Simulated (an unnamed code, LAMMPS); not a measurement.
## Amorphous 63SiO2-37Rb2O (mol %) (105 atoms): a reference run and its variants

Density of this cell: 3.61 g/cm³. The cell holds 105 atoms: 22 Si, 26 Rb and 57 O. Its edges and angles: a = 11.991 Å, b = 11.991 Å, c = 11.991 Å, α = 90.0°, β = 90.0°, γ = 90.0°. 105 atoms (22 Si, 26 K, 57 O) placed at random at 2.46 g/cm³, melted at 5000 K for 10 ps at fixed volume with the Morse and Coulomb pair potential with partial charges (Pedone, Malavasi, Menziani, Cormack and Segre, J. Phys. Chem. B 110, 11780 (2006)). Quenched from 5000 K to 300 K at 10 K/ps and fixed volume, held 10 ps at zero pressure, then minimised at fixed cell. Then K was replaced by Rb and the cell scaled by 1.013 (the potential has no terms for the new elements, so the cell is a start for a DFT relaxation).

Geometry: as built.

Reference run: Kohn-Sham DFT, PBE, PAW (set soft_2), plane waves (unnamed code), cutoff 420 eV, Γ point, fixed occupations.

| Property | Result |
| --- | --- |
| r.m.s. force component | 0.604 eV/Å |
| pressure | 5.358 GPa |
| gap (highest filled to lowest empty level) | 2.776 eV |
| SCF cycles | 9 |
| time | 26 s on 4 threads of AMD EPYC 7R43, shared host |

Variants, in no order:
A. cutoff 250 eV
B. cutoff 500 eV
C. k-mesh 2×2×2

Q: Order the variants from the smallest to the largest r.m.s. change of the forces.

B, C, A.

```tsv
variant	Δ force, r.m.s. (meV/Å)	share of r.m.s. force (%)
B. cutoff 500 eV	0.364	0.0602
C. k-mesh 2×2×2	1.43	0.237
A. cutoff 250 eV	113	18.7
```

[Logs are printed without paths, hosts, clocks, repeated set-up lines and the standing remarks that a program may print on its own settings, such as how far it seeks lower states.]

[Hosts, paths, dates, database ids (printed as entryN), source tags and the programs' standing remarks are cut or masked in the printed files.]
